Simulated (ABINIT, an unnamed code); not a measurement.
# KH2N (P2_1/m): G0W0 on several meshes in ABINIT, part 2 of 2

How does the mesh move the gap of KH2N (P2_1/m)?

ABINIT 10.8.3; LDA and many-body steps on it, plane waves. Known limits of the many-body steps: not at the basis limit; coarse k mesh.

So far. Step 4 (4×4×2): The gap on the mesh goes from 1.72 eV to 3.79 eV, a correction of +2.07 eV. Step 5 (Empty states on the mesh, 2×2×2 mesh, 128 bands): On this mesh the gap is 1.719 eV.

**7. 2×2×2**

This step: G0W0 on LDA, plane waves, norm-conserving pseudopotentials.

run.abi

```
acell 3*1.0 Angstrom
rprim 
  4.586000000000 -0.000000000000 -0.000000000000
  -0.000000000000 3.904000000000 0.000000000000
  -0.628873337400 0.000000000000 6.191142651000
ntypat 3
znucl 19 1 7
natom 8
typat 1 1 2 2 2 2 3 3
xred 
  0.228000000000 0.250000000000 0.295000000000
  0.772000000000 0.750000000000 0.705000000000
  0.290000000000 0.040000000000 0.880000000000
  0.710000000000 0.540000000000 0.120000000000
  0.710000000000 0.960000000000 0.120000000000
  0.290000000000 0.460000000000 0.880000000000
  0.289000000000 0.250000000000 0.778000000000
  0.711000000000 0.750000000000 0.222000000000
pp_dirpath "pseudos"
pseudos "K.upf, H.upf, N.upf"
ecut 36
ngkpt 2 2 2
nshiftk 1
shiftk 0 0 0
kptopt 1
chksymbreak 0
istwfk *1
occopt 1
irdwfk 1
optdriver 4
nband 118
gwcalctyp 0
ecutsigx 36
symsigma 1
nkptgw 1
kptgw 
  0.0000000000 0.0000000000 0.0000000000
bdgw 
  15 18
ecuteps 5.2
irdscr 1
ppmodel 1
indata_prefix "in"
outdata_prefix "out"
tmpdata_prefix "tmp"
```

Run with:

```console
$ OMP_NUM_THREADS=1 mpirun -n 4 abinit run.abi > log
```

Numbers of over 12 decimals in the logs are rounded to 6 here.

The log of the run:

```text
.Version 10.8.3 of ABINIT. v10.8.2 released Aug 2026.

 Symmetries : space group P2_1/m (# 11); Bravais mP (primitive monocl.)
[... echo of the input left out ...]
== DATASET  1 ==================================================================
-   mpi_nproc: 4, omp_nthreads: 1 (-1 if OMP is not activated)

--- !DatasetInfo
iteration_state: {dtset: 1, }
dimensions: {natom: 8, nkpt: 8, mband: 118, nsppol: 1, nspinor: 1, nspden: 1, mpw: 7764, }
cutoff_energies: {ecut:  36.0, pawecutdg:  -1.0, }
electrons: {nelect:   3.20000000E+01, charge:   0.00000000E+00, occopt:   1.00000000E+00, tsmear:   1.00000000E-02, }

 SIGMA: Calculation of the GW corrections

 Based on a program developped by R.W. Godby, V. Olevano, G. Onida, and L. Reining.
 Incorporated in ABINIT by V. Olevano, G.-M. Rignanese, and M. Torrent.
.Using double precision arithmetic ; gwpc =  8

[... cell and pseudopotentials left out ...]
--------------------------------------------------------------------------------

 ==== K-mesh for the wavefunctions ====
 Number of points in the irreducible wedge :     8
[... list of points left out ...]
 Together with  4 symmetry operations and time-reversal symmetry
 yields     8 points in the full Brillouin Zone.

 ==== Q-mesh for screening function ====
 Number of points in the irreducible wedge :     8
[... list of points left out ...]
 Together with  4 symmetry operations and time-reversal symmetry
 yields     8 points in the full Brillouin Zone.

 vcoul_init : cutoff-mode = AUXILIARY_FUNCTION
 q-points for optical limit:   1
     1)      0.000010    0.000020    0.000030
 setmesh: FFT mesh size selected  =    48x   40x   64
          total number of points  =       122880

 Number of electrons calculated from density =   32.0000; Expected =   32.0000
[...]
number of k-points in IBZ                           8
 number of q-points in IBZ                           8
 number of symmetry operations                       4
 number of k-points in BZ                            8
 number of q-points in BZ                            8
 number of frequencies for dSigma/dE                 9
 frequency step for dSigma/dE [eV]                0.25
 number of omega for Sigma on real axis              0
 max omega for Sigma on real axis  [eV]           0.00
 zcut for avoiding poles [eV]                     0.10

 EPSILON^-1 parameters (SCR file):
 dimension of the eps^-1 matrix on file            425
 dimension of the eps^-1 matrix used               425
 number of plane-waves for wavefunctions          7699
 number of bands                                   118
 number of q-points in IBZ                           8
 number of frequencies                               2
 number of real frequencies                          1
 number of imag frequencies                          1

 matrix elements of self-energy operator (all in [eV])

 Perturbative Calculation

--- !SelfEnergy_ee
iteration_state: {dtset: 1, }
kpoint     : [   0.000,    0.000,    0.000, ]
spin       : 1
KS_gap     :    1.720
QP_gap     :    3.741
Delta_QP_KS:    2.021
data: !SigmaeeData |
     Band     E0 <VxcDFT>   SigX SigC(E0)      Z dSigC/dE  Sig(E)    E-E0       E
       15   1.014 -14.809 -18.811   3.053   0.778  -0.285 -15.547  -0.738   0.277
       16   1.453 -15.457 -19.332   3.084   0.778  -0.285 -16.072  -0.615   0.837
       17   3.172  -8.909  -4.423  -2.829   0.848  -0.179  -7.503   1.406   4.578
       18   5.166  -8.607  -3.646  -2.965   0.852  -0.173  -6.906   1.702   6.867

== END DATASET(S) ==============================================================
================================================================================

 -outvars: echo values of variables after computation  --------
           etotal      0.0000000000E+00
            nband         118
             nkpt           8
          spgroup          11
 [... the other variables as echoed above ...]

 Calculation completed.
```

This step gave:

```yaml
g0w0_gap_on_the_points_computed: 3.741 eV
starting_gap_on_the_mesh: 1.719 eV
k_of_the_valence_top: 0, 0, 0
k_of_the_conduction_bottom: 0, 0, 0
z_at_the_valence_top: 0.778
z_at_the_conduction_bottom: 0.848
least_direct_g0w0_gap_on_the_computed_points: 3.741 eV
```

Against G0W0 in ABINIT (4×4×2 mesh, 118 bands, screening to 141.5 eV, Godby-Needs plasmon pole), the gap moves by −0.045 eV.

**8. Empty states on the mesh, 4×4×4 mesh, 128 bands**

This step: DFT, LDA, plane waves, norm-conserving pseudopotentials.

Edit run.abi of step 7 so:

```diff
@@ -21,3 +21,3 @@
 ecut 36
-ngkpt 2 2 2
+ngkpt 4 4 4
 nshiftk 1
@@ -26,18 +26,10 @@
 chksymbreak 0
+iscf -2
+irdden 1
 istwfk *1
-occopt 1
-irdwfk 1
-optdriver 4
-nband 118
-gwcalctyp 0
-ecutsigx 36
-symsigma 1
-nkptgw 1
-kptgw 
-  0.0000000000 0.0000000000 0.0000000000
-bdgw 
-  15 18
-ecuteps 5.2
-irdscr 1
-ppmodel 1
+nband 128
+nbdbuf 10
+tolwfr 1e-09
+nstep 60
+prtvol 0
 indata_prefix "in"
```

The log of the run:

```text
.Version 10.8.3 of ABINIT. v10.8.2 released Aug 2026.

 Symmetries : space group P2_1/m (# 11); Bravais mP (primitive monocl.)
[... echo of the input left out ...]
== DATASET  1 ==================================================================
-   mpi_nproc: 4, omp_nthreads: 1 (-1 if OMP is not activated)

--- !DatasetInfo
iteration_state: {dtset: 1, }
dimensions: {natom: 8, nkpt: 30, mband: 128, nsppol: 1, nspinor: 1, nspden: 1, mpw: 7764, }
cutoff_energies: {ecut:  36.0, pawecutdg:  -1.0, }
[...]
1.72437    1.75089    1.77590    1.79882    1.81331    1.81573    1.82490    1.82798
   1.83017    1.84276    1.86281    1.88250    1.89433    1.90546    1.92576    1.93681
 prteigrs : prtvol=0 or 1, do not print more k-points.

== END DATASET(S) ==============================================================
================================================================================

 -outvars: echo values of variables after computation  --------
            nband         128
             nkpt          30
          spgroup          11
 [... the other variables as echoed above ...]

 Calculation completed.
```

This step gave:

```yaml
gap: 1.719 eV
k_of_the_valence_top: 0, 0, 0
k_of_the_conduction_bottom: 0, 0, 0
least_direct_gap: 1.719 eV
k_points_computed: 30
lowest_point_of_the_top_converged_band_above_the_valence_top: 47.35 eV
```

On this mesh the gap is 1.719 eV.

**9. Screening, 4×4×4 mesh, 118 bands, screening to 141.5 eV**

This step: RPA screening on LDA, plane waves, norm-conserving pseudopotentials.

Edit run.abi of step 8 so:

```diff
@@ -26,10 +26,11 @@
 chksymbreak 0
-iscf -2
-irdden 1
 istwfk *1
-nband 128
-nbdbuf 10
-tolwfr 1e-09
-nstep 60
-prtvol 0
+occopt 1
+irdwfk 1
+optdriver 3
+nband 118
+ecuteps 5.2
+inclvkb 2
+awtr 1
+symchi 1
 indata_prefix "in"
```

The log of the run:

```text
.Version 10.8.3 of ABINIT. v10.8.2 released Aug 2026.

 Symmetries : space group P2_1/m (# 11); Bravais mP (primitive monocl.)
[... echo of the input left out ...]
== DATASET  1 ==================================================================
-   mpi_nproc: 4, omp_nthreads: 1 (-1 if OMP is not activated)

--- !DatasetInfo
iteration_state: {dtset: 1, }
dimensions: {natom: 8, nkpt: 30, mband: 118, nsppol: 1, nspinor: 1, nspden: 1, mpw: 7764, }
cutoff_energies: {ecut:  36.0, pawecutdg:  -1.0, }
[...]
--------------------------------------------------------------------------------
[... chi0 elements left out ...]
 For q-point:  0.000010 0.000020 0.000030
  dielectric constant =   2.5730
  dielectric constant without local fields =   2.9629

  Average fulfillment of the sum rule on Im[epsilon] for q-point    1 :     62.14  [%]
[... wings left out ...]
  q-point number  2        q = ( 0.250000, 0.000000, 0.000000) [r.l.u.]
--------------------------------------------------------------------------------
[... chi0 elements left out ...]
  Average fulfillment of the sum rule on Im[epsilon] for q-point    2 :     72.02  [%]

 [... 28 further q-points ...]
```

Numbers from this step:

| Quantity | Value |
| --- | --- |
| ε∞ with local fields, on this mesh, along the program's q direction | 2.573 |
| the same without local fields | 2.963 |
| plasma frequency | 19.95 eV |
| plane waves in the screening matrix | 425 |

**10. 4×4×4**

This step: G0W0 on LDA, plane waves, norm-conserving pseudopotentials.

Edit run.abi of step 9 so:

```diff
@@ -29,8 +29,15 @@
 irdwfk 1
-optdriver 3
+optdriver 4
 nband 118
+gwcalctyp 0
+ecutsigx 36
+symsigma 1
+nkptgw 1
+kptgw 
+  0.0000000000 0.0000000000 0.0000000000
+bdgw 
+  15 18
 ecuteps 5.2
-inclvkb 2
-awtr 1
-symchi 1
+irdscr 1
+ppmodel 1
 indata_prefix "in"
```

The log of the run:

```text
.Version 10.8.3 of ABINIT. v10.8.2 released Aug 2026.

 Symmetries : space group P2_1/m (# 11); Bravais mP (primitive monocl.)
[... echo of the input left out ...]
== DATASET  1 ==================================================================
-   mpi_nproc: 4, omp_nthreads: 1 (-1 if OMP is not activated)

--- !DatasetInfo
iteration_state: {dtset: 1, }
dimensions: {natom: 8, nkpt: 30, mband: 118, nsppol: 1, nspinor: 1, nspden: 1, mpw: 7764, }
cutoff_energies: {ecut:  36.0, pawecutdg:  -1.0, }
[...]
16   1.453 -15.443 -19.568   3.057   0.772  -0.295 -16.267  -0.825   0.628
       17   3.172  -8.924  -4.649  -2.782   0.849  -0.179  -7.657   1.267   4.440
       18   5.166  -8.627  -3.769  -2.983   0.852  -0.173  -7.029   1.599   6.764

== END DATASET(S) ==============================================================
================================================================================

 -outvars: echo values of variables after computation  --------
           etotal      0.0000000000E+00
            nband         118
             nkpt          30
          spgroup          11
 [... the other variables as echoed above ...]

 Calculation completed.
```

This step gave:

```yaml
g0w0_gap_on_the_points_computed: 3.812 eV
starting_gap_on_the_mesh: 1.719 eV
k_of_the_valence_top: 0, 0, 0
k_of_the_conduction_bottom: 0, 0, 0
least_direct_g0w0_gap_on_the_computed_points: 3.812 eV
```

Against G0W0 in ABINIT (4×4×2 mesh, 118 bands, screening to 141.5 eV, Godby-Needs plasmon pole), the gap moves by +0.026 eV.

**11. The runs together**

```tsv
run	mesh	bands	screening cutoff (eV)	DFT gap (eV)	gap on the mesh (eV)	direct (eV)	ε∞ used
4×4×2	4×4×2	118	141.5	1.719	3.786	3.786	2.61
2×2×2	2×2×2	118	141.5	1.719	3.741	3.741	2.88
4×4×4	4×4×4	118	141.5	1.719	3.812	3.812	2.57
```

**12. Results**

| Quantity | Value |
| --- | --- |
| 4×4×2 | 3.786 eV |
| 2×2×2 | 3.741 eV |
| 4×4×4 | 3.812 eV |
| known limits | not at the basis limit; coarse k mesh |

2×2×2: −0.045 eV against 4×4×2. 4×4×4: +0.026 eV against 4×4×2. Bands and cutoff are finite, so the gap is not at the basis limit. The miss can reach some tenths of an eV and take either sign; the mesh is an error of its own. In the G0W0 runs levels were corrected at 1 k point alone, so a gap called «on the mesh» is the least over those, and an edge elsewhere would be missed. The 4×4×2 mesh is coarse for this cell, which bears on the long-range parts of exchange and screening.

[Paths, hosts, dates, memory and timing lines, banners, echoed tables and standing remarks are left out of the program output.]

[Logs are printed without paths, hosts, clocks, repeated set-up lines and the standing remarks that a program may print on its own settings, such as how far it seeks lower states.]

[Runs of the session that timed out or met a known fault of the program may be left out.]

[Hosts, paths, dates, database ids (printed as entryN), source tags and the programs' standing remarks are cut or masked in the printed files.]

[G0W0 gaps are taken among the corrected bands and points alone; a level outside them can change the order at an edge.]

[Where the unnamed code stands beside ABINIT at settings called matched, ABINIT's density can come from a denser mesh and the files from another edition; pairs whose starting gaps differed by over 0.03 eV were left out, so agreement reads better than it is.]
